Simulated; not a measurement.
**Ba_Sn in BaSnF6 (R-3), charge 0**

How does the lattice of BaSnF6 (R-3) respond to Ba_Sn at charge 0, and which states lie at the filling edge? The model is a cell of 64 host atoms with 1 Sn taken out and 1 Ba put in.

Calculated with an electronic-structure code; plane-wave PAW DFT, PBEsol and LDA; relaxation and single points of a defect supercell.

This is a report of a sequence of runs, with most program output left out.

**1. Set-up**

The cell holds 64 atoms: 9 Ba, 7 Sn and 48 F. Its edges and angles: a = 9.874 Å, b = 9.874 Å, c = 9.874 Å, α = 97.5°, β = 97.5°, γ = 97.5°. It derives from BaSnF6 (space group R-3). Nearest the centre at fractional (0.750, 0.750, 0.750): Ba58 at 0.00 Å, F61 at 1.98 Å, F63 at 1.98 Å, F62 at 1.98 Å, F59 at 1.98 Å, F60 at 1.98 Å, F64 at 1.98 Å, F52 at 3.65 Å.

As a file:

```xyz
64
Lattice="7.4210 4.2845 4.9054 -7.4210 4.2845 4.9054 0.0000 -8.5691 4.9054" Properties=species:S:1:pos:R:3 pbc="T T T"
Ba    0.0000    0.0000    0.0000
Sn    0.0000    0.0000    3.6791
F     0.3280   -1.5173    2.4463
F     1.1500    1.0427    2.4463
F     1.4780   -0.4746    4.9118
F    -1.1500   -1.0427    4.9118
F    -0.3280    1.5173    4.9118
F    -1.4780    0.4746    2.4463
Ba    0.0000   -4.2845    2.4527
Sn    0.0000   -4.2845    6.1318
F     0.3280   -5.8018    4.8990
F     1.1500   -3.2418    4.8990
F     1.4780   -4.7591    7.3646
F    -1.1500   -5.3272    7.3646
F    -0.3280   -2.7673    7.3646
F    -1.4780   -3.8100    4.8990
Ba   -3.7105    2.1423    2.4527
Sn   -3.7105    2.1423    6.1318
F    -3.3825    0.6250    4.8990
F    -2.5605    3.1850    4.8990
F    -2.2325    1.6677    7.3646
F    -4.8605    1.0996    7.3646
F    -4.0385    3.6596    7.3646
F    -5.1885    2.6168    4.8990
Ba   -3.7105   -2.1423    4.9054
Sn   -3.7105   -2.1423    8.5845
F    -3.3825   -3.6596    7.3518
F    -2.5605   -1.0996    7.3518
F    -2.2325   -2.6168    9.8173
F    -4.8605   -3.1850    9.8173
F    -4.0385   -0.6250    9.8173
F    -5.1885   -1.6677    7.3518
Ba    3.7105    2.1423    2.4527
Sn    3.7105    2.1423    6.1318
F     4.0385    0.6250    4.8990
F     4.8605    3.1850    4.8990
F     5.1885    1.6677    7.3646
F     2.5605    1.0996    7.3646
F     3.3825    3.6596    7.3646
F     2.2325    2.6168    4.8990
Ba    3.7105   -2.1423    4.9054
Sn    3.7105   -2.1423    8.5845
F     4.0385   -3.6596    7.3518
F     4.8605   -1.0996    7.3518
F     5.1885   -2.6168    9.8173
F     2.5605   -3.1850    9.8173
F     3.3825   -0.6250    9.8173
F     2.2325   -1.6677    7.3518
Ba    0.0000    4.2845    4.9054
Sn    0.0000    4.2845    8.5845
F     0.3280    2.7673    7.3518
F     1.1500    5.3272    7.3518
F     1.4780    3.8100    9.8173
F    -1.1500    3.2418    9.8173
F    -0.3280    5.8018    9.8173
F    -1.4780    4.7591    7.3518
Ba    0.0000    0.0000    7.3582
Ba    0.0000    0.0000   11.0372
F     0.3280   -1.5173    9.8045
F     1.1500    1.0427    9.8045
F     1.4780   -0.4746   12.2700
F    -1.1500   -1.0427   12.2700
F    -0.3280    1.5173   12.2700
F    -1.4780    0.4746    9.8045
```

Known beforehand: the electronic dielectric constant, (2.44, 2.44, 2.55), and the static one, (10.54, 10.54, 10.08), from a response run on this crystal (DFPT, PBEsol) at that run's own cell.

The cell's shortest repeat is 9.9 Å.

**2. Relaxing the atoms, PBEsol**

Each atom starts 0.05 Å or so off its site in a random direction: a symmetric start keeps its symmetry, and would miss off-centre moves and Jahn–Teller distortions. Forces are taken at one point at (¼, ¼, ¼).

File q0.relax/input.yaml:

```yaml
crystal:
  lattice:
    - [3.71051528, 2.14226698, 2.45272063]
    - [-3.71051528, 2.14226698, 2.45272063]
    - [0.0, -4.28453401, 2.45272058]
  atoms:
    - { symbol: Ba, position: [0.0, 0.0, 0.0] }
    - { symbol: Sn, position: [0.5, 0.5, 0.5] }
    - { symbol: F, position: [0.25862019, 0.17021854, 0.56854978] }
    - { symbol: F, position: [0.56854978, 0.25862019, 0.17021854] }
    - { symbol: F, position: [0.82978146, 0.43145022, 0.74137981] }
    - { symbol: F, position: [0.43145022, 0.74137981, 0.82978146] }
    - { symbol: F, position: [0.74137981, 0.82978146, 0.43145022] }
    - { symbol: F, position: [0.17021854, 0.56854978, 0.25862019] }
  supercell: [2, 2, 2]
  defects: [{ substitution: { at: 57, symbol: Ba } }]
basis:
  ecutwfc: 420
  xc_grid: 2
hamiltonian:
  xc: pbesol
kpoints:
  mp_grid: { grid: [1, 1, 1], shift: [0.25, 0.25, 0.25] }
scf:
  occupations: { method: fixed }
  max_iter: 100
output:
  forces: true
  charged_corrections:
    epsilon: [2.44, 2.44, 2.55]
    static_epsilon: [10.54, 10.54, 10.08]
relax:
  f_tol: 0.02
  max_steps: 80
  random_displacement: { amplitude: 0.05, seed: 6411 }
checkpoint:
  write: "../q0.relax.run"
  compress: false
  write_wavefunctions: true
  write_every: 100000
```

Command:

```sh
> dft run input.yaml --threads 4 --pin off --max-ram 7536MiB --backend cpu --events-out ev --progress --plain --runs-dir out
```

The job ended after 83 s (4 threads of Arm Neoverse V2, shared host; peak memory 2 GiB).

Relaxation path:

| step | energy less that of the first step (eV) | largest force component (eV/Å) |
| --- | --- | --- |
| 1 | 0.0000 | 4.6296 |
| 2 | -4.1415 | 1.7030 |
| 3 | -5.3369 | 0.4605 |
| 4 | -5.4498 | 0.0683 |
| 5 | -5.4542 | 0.0107 |

The atoms that moved most (Å, from the sites as typed, ahead of the random displacement, the mean shift of all atoms taken out):

| atom | dx | dy | dz | length |
| --- | --- | --- | --- | --- |
| F59 | 0.070 | -0.049 | -0.424 | 0.432 |
| F62 | -0.006 | -0.085 | 0.423 | 0.432 |
| F61 | 0.077 | 0.036 | 0.420 | 0.428 |
| F64 | -0.076 | -0.036 | -0.419 | 0.428 |
| F63 | -0.070 | 0.047 | 0.415 | 0.424 |
| F60 | 0.007 | 0.083 | -0.415 | 0.423 |
| F48 | 0.050 | -0.068 | -0.078 | 0.115 |
| F30 | 0.083 | 0.008 | 0.079 | 0.115 |

The largest force component ends at 0.0107 eV/Å, within the tolerance of 0.02 eV/Å. The energy fell by 5.45 eV, counted from the randomly displaced start.

Neighbours of Ba58 at the end:

| atom | distance (Å) |
| --- | --- |
| F62 | 2.308 |
| F59 | 2.309 |
| F61 | 2.310 |
| F64 | 2.311 |
| F60 | 2.312 |
| F63 | 2.312 |
| F52 | 3.553 |
| F29 | 3.554 |
| F43 | 3.562 |
| F47 | 3.564 |
| F32 | 3.571 |
| F54 | 3.573 |

**3. Single point**

Defect states can disperse in a cell of this size, so the energy is taken again at a 2×2×2 shifted mesh, on the relaxed structure. This run also reports how far each state near the gap is spread.

The sampling is now a 2×2×2 shifted mesh.

File q0.point/input.yaml:

```yaml
crystal:
  checkpoint: "../q0.relax.run"
  host: checkpoint
basis:
  ecutwfc: 420
  xc_grid: 2
hamiltonian:
  xc: pbesol
kpoints:
  mp_grid: { grid: [2, 2, 2], shift: [0.5, 0.5, 0.5] }
scf:
  occupations: { method: fermi_dirac, width: 0.01 }
  max_iter: 100
output:
  forces: true
  eigenvalues: true
  charged_corrections:
    epsilon: [2.44, 2.44, 2.55]
    static_epsilon: [10.54, 10.54, 10.08]
    defect_position: [0.75, 0.75, 0.75]
  eigenstates: { localisation: true }
  populations: true
  band_densities: [{ bands: [v1, v1] }, { bands: [c1, c1] }]
  write_density: true
  write_potential: true
  volumetric_format: npy
checkpoint:
  read: "../q0.relax.run"
  write: "../q0.point.run"
  compress: false
  write_wavefunctions: false
  write_every: 100000
```

It took 1.9 min on 4 threads; peak memory 5.1 GiB.

Under PBEsol at a 2×2×2 shifted mesh the largest force component on this structure is 0.02 eV/Å.

From eigenstates.tsv, first k-point; energies on the run's zero. The participation number counts the atoms that a state is spread over, of 64; bands count from 0.

| spin | band | energy (eV) | occupation | participation | largest share on | share |
| --- | --- | --- | --- | --- | --- | --- |
| both | 256 | 3.343 | 2.00 | 18.6 | F60 | 0.11 |
| both | 257 | 3.343 | 2.00 | 18.5 | F63 | 0.12 |
| both | 258 | 3.399 | 2.00 | 12.6 | F60 | 0.12 |
| both | 259 | 3.419 | 2.00 | 12.4 | F63 | 0.13 |
| both | 260 | 3.591 | 2.00 | 10.2 | F60 | 0.16 |
| both | 261 | 3.591 | 2.00 | 10.2 | F63 | 0.18 |
| both | 262 | 4.033 | 0.00 | 9.0 | Ba58 | 0.15 |
| both | 263 | 9.200 | 0.00 | 44.4 | Sn26 | 0.05 |
| both | 264 | 9.528 | 0.00 | 18.3 | Sn26 | 0.13 |
| both | 265 | 9.530 | 0.00 | 18.7 | Sn42 | 0.16 |
| both | 266 | 9.610 | 0.00 | 12.7 | Sn2 | 0.21 |

Under PBEsol at the first k-point of a 2×2×2 shifted mesh, the highest filled state is spread over 10 of 64 atoms, and the lowest empty one, 0.44 eV above it, is spread over 9 of 64 atoms.

Valence electrons by atom (Löwdin), nearest atoms first, with the excess over far atoms of the same element, which can also hold differences between inequivalent host sites (the log counts sites from 0):

| atom | distance from the centre (Å) | electrons | excess |
| --- | --- | --- | --- |
| Ba58 | 0.01 | 7.882 | - |
| F64 | 2.31 | 7.586 | 0.020 |
| F60 | 2.31 | 7.586 | 0.020 |
| F59 | 2.31 | 7.585 | 0.019 |
| F63 | 2.31 | 7.586 | 0.020 |
| F62 | 2.31 | 7.584 | 0.019 |
| F61 | 2.32 | 7.585 | 0.020 |
| F29 | 3.55 | 7.573 | 0.007 |

Smooth density of the highest filled band in the ac plane at fractional y = 0.750, through the centre, with atoms of Sn and F and Ba within 0.45 Å of it.

Ten steps, logarithmic in the rise over the least value, from '0' (0.00 Å⁻³) to '9' (0.40 Å⁻³), each cell a mean:
```
4200000000000000000000000246
7310000000011000000000002589
6300000000121000000011003799
3100000000001100001344303676
0000000000000000013554321232
0000000000000000014542442000
0000000000000001102334553000
0100000000000024530245531000
0112000000001258961023210000
0021000000002499851000000000
0000000000001478520000000000
0000000000000233200000000000
0000000000000000000000000000
0000000000123100000000000000
0000000000145200000000000110
0000000000011000000000000010
0000000000121000000000000000
0000000000000000000000000000
0011000000000000000000000000
0021000000000000000000000000
0232000000000001100000000000
1343000000000000000000000000
0111000000000000000000000000
1000000000000000000000000011
```
Columns run along a (9.9 Å), rows up along c (9.9 Å). Atoms in or near the plane, at fractional coordinates: Sn at (0.25, 0.25), F at (0.42, 0.36), F at (0.08, 0.14), Sn at (0.25, 0.75), F at (0.42, 0.86), F at (0.08, 0.64), Sn at (0.75, 0.25), F at (0.92, 0.37), F at (0.58, 0.13), Ba at (0.75, 0.75), F at (0.95, 0.90), F at (0.55, 0.60).

Smooth density of the lowest empty band in the ac plane at fractional y = 0.750, through the centre, with atoms of Sn and F and Ba within 0.45 Å of it.

Ten steps, logarithmic in the rise over the least value, from '_' (0.00 Å⁻³) to '@' (0.52 Å⁻³), each cell a mean:
```
==--..______________________________________________::++
##==..__________________________________________::++**@@
**--..____________________________________....__==%%@@%%
..______________________________________::==++--::**##--
____________________________________....::++**++::::::..
__________________________________..--==::::++++--______
__________________________________..==**++--..--..______
______________________________--++--::++**==..__________
________________________..::==##@@**..::--::____________
________________________::++@@@@%%**..__________________
________________________::==##**::..____________________
________________________..::--::________________________
________________________________________________________
______________________....______________________________
______________________::--..____________________________
____________________________________________________..__
______________________..________________________________
________________________________________________________
________________________________________________________
____..__________________________________________________
__..::..______________________....______________________
__::--..________________________________________________
________________________________________________________
..____________________________________________________..
```
Columns run along a (9.9 Å), rows up along c (9.9 Å). Atoms in or near the plane, at fractional coordinates: Sn at (0.25, 0.25), F at (0.42, 0.36), F at (0.08, 0.14), Sn at (0.25, 0.75), F at (0.42, 0.86), F at (0.08, 0.64), Sn at (0.75, 0.25), F at (0.92, 0.37), F at (0.58, 0.13), Ba at (0.75, 0.75), F at (0.95, 0.90), F at (0.55, 0.60).

Electrostatic potential energy in the ac plane at fractional y = 0.750, through the centre, with atoms of Sn and F and Ba within 0.45 Å of it. With pseudopotentials it is smooth inside the atoms' cores, unlike the true potential.

Values in eV, 13 rows by 16 columns, each cell a mean:
```
  4  12  12  12  11  11   9   7  11  12  11  11  11  11   3 -13
  1  12  10   4   1   4 -21 -20  11  11   8   2  -2   3 -12 -27
 12  10   0  -3   3  -7  -2   5  12   9  -3 -25 -29 -16   5   8
 11   5  -5   3   7  -6   7  12  12   8  -9 -29 -30 -15   6  11
 -4 -27  -3  -3  -3   5  11  11 -13 -16   2  -8  -7   4  10  11
  5  -2  10  10  11  12  12   9 -21 -14  10  10  10  11  11  12
 12  12  12  12  12  12  12  12  12  12  12  12  12  12  12  12
 12  12  11   9   9   9  -5  -4  12  12  11   9   9   9  -8  -7
 12  11   6  -4  -5  -4 -16  -6  12  11   6  -4  -5  -4 -15  -5
 12   9  -4   5  11  -7   6  11  12   9  -4   5  11  -7   6  11
  7  -9  -5  -5  -3  -2   9  12   8  -7  -5  -5  -3  -2   9  12
  1 -19   3   6   6  10  12  12  -1 -23   2   6   6  10  12  12
 12  11  12  12  12  12  12  12  11  11  12  12  12  12  12  12
```
Columns run along a (9.9 Å; values clipped at the 3rd and 97th percentile), rows up along c (9.9 Å). Atoms in or near the plane, at fractional coordinates: Sn at (0.25, 0.25), F at (0.42, 0.36), F at (0.08, 0.14), Sn at (0.25, 0.75), F at (0.42, 0.86), F at (0.08, 0.64), Sn at (0.75, 0.25), F at (0.92, 0.37), F at (0.58, 0.13), Ba at (0.75, 0.75), F at (0.95, 0.90), F at (0.55, 0.60).

**4. Levels and charges at this geometry, LDA**

LDA on the same structure is run to see how far the result rests on the functional, though not on the errors that semilocal functionals share; the sampling changes too, to one point at (¼, ¼, ¼), so differences hold both changes. This run also reports how far each state near the gap is spread.

The sampling is now one point at (¼, ¼, ¼).

q0.lda/input.yaml, as its differences from q0.point/input.yaml of step 3:

```diff
@@ -7,5 +7,5 @@
 hamiltonian:
-  xc: pbesol
+  xc: lda
 kpoints:
-  mp_grid: { grid: [2, 2, 2], shift: [0.5, 0.5, 0.5] }
+  mp_grid: { grid: [1, 1, 1], shift: [0.25, 0.25, 0.25] }
 scf:
@@ -27,4 +27,3 @@
 checkpoint:
-  read: "../q0.relax.run"
-  write: "../q0.point.run"
+  write: "../q0.lda.run"
   compress: false
```

Run time: 32 s. Hardware: 4 threads; peak memory 1.8 GiB; 2 min of CPU time.

Under LDA at one point at (¼, ¼, ¼) the largest force component on this structure is 0.16 eV/Å, so it isn't at rest in these settings.

Under LDA at one point at (¼, ¼, ¼), the highest filled state is spread over 10 of 64 atoms, and the lowest empty one, 0.44 eV above it, is spread over 9 of 64 atoms.

Smooth density of the highest filled band in the ac plane at fractional y = 0.750, through the centre, with atoms of Sn and F and Ba within 0.45 Å of it.

Ten steps, logarithmic in the rise over the least value, from '_' (0.00 Å⁻³) to '@' (0.40 Å⁻³), each cell a mean:
```
==::______________________________________________::==**
##--..________________..________________________::++%%@@
**--________________..::..______________....____--##@@@@
--..____________________....________..--====--__--**##**
__________________________________..--++++==--::..::--::
__________________________________..==++==::====::______
______________________________....__::----==++++--______
__..________________________::==++--__::==++++--..______
__......________________..::++%%%%**..__::--::..________
____::..________________::==@@@@%%++..__________________
________________________..==##%%++::____________________
__________________________::----::______________________
________________________________________________________
____________________..::--..____________________________
____________________..==++::______________________....__
______________________....__________________________..__
____________________..::..______________________________
________________________________________________________
____....________________________________________________
____::..________________________________________________
__::--::______________________....______________________
..--==--________________________..______________________
__......________________________________________________
..__________________________________________________....
```
Columns run along a (9.9 Å), rows up along c (9.9 Å). Atoms in or near the plane, at fractional coordinates: Sn at (0.25, 0.25), F at (0.42, 0.36), F at (0.08, 0.14), Sn at (0.25, 0.75), F at (0.42, 0.86), F at (0.08, 0.64), Sn at (0.75, 0.25), F at (0.92, 0.37), F at (0.58, 0.13), Ba at (0.75, 0.75), F at (0.95, 0.90), F at (0.55, 0.60).

**5. Outcome**

```yaml
charge: 0
total_moment: none, the run has no spin polarisation
energy_gained_in_the_first_finished_relaxation_of_this_state_as_set_up: 5.45 eV, from the randomly displaced start
largest_displacement_from_the_ideal_sites_pbesol: 0.43 Å
neighbours_of_ba58_pbesol: F 2.31, F 2.31, F 2.31, F 2.31, F 2.31, F 2.31 Å
move_of_ba58_off_its_site: 0.01 Å
highest_filled_state_at_the_first_k_point_pbesol_2x2x2_shifted_mesh: spread over 10 of 64 atoms
lowest_empty_state_at_the_first_k_point_pbesol_2x2x2_shifted_mesh: 0.44 eV above it, spread over 9 of 64 atoms
highest_filled_state_at_the_first_k_point_lda_one_point_at: spread over 10 of 64 atoms
lowest_empty_state_at_the_first_k_point_lda_one_point_at: 0.44 eV above it, spread over 9 of 64 atoms
```

What this shows: At charge 0 the cell relaxes by 5.45 eV from its start (a figure that depends in part on that start) in its first finished relaxation; after the last one (PBEsol) atoms stand up to 0.43 Å from the ideal sites; at the first k-point (PBEsol, 2×2×2 shifted mesh) the highest filled state is spread over 10 of 64 atoms and the lowest empty one lies 0.44 eV above it. place-levels (PBEsol) holds charge 0 at 0 μB (lowest) and 2 μB (0.04 eV over the lowest), and puts (0/−1) at 0.85 eV above the valence top, with a gap of 5.25 eV. The energy fell by 5.454 eV from the randomly displaced start; against the sites as typed, F59 ends farthest off, by 0.43 Å, once the mean shift is taken out. Keep in mind (PBEsol results): PBEsol makes the gap too small and tends to spread out bound carriers; spin–orbit coupling, which can matter with heavy atoms, is left out.

[Logs are printed without paths, hosts, clocks, repeated set-up lines and the standing remarks that a program may print on its own settings, such as how far it seeks lower states.]

[Hosts, paths, dates, database ids (printed as entryN), source tags and the programs' standing remarks are cut or masked in the printed files.]

[A defect's name tells the site on which it was built; relaxed atoms can leave that site.]

[For some hosts the program warned that the k-mesh of the response run may be too coarse for force constants and the static dielectric constant; such warnings are not shown here.]
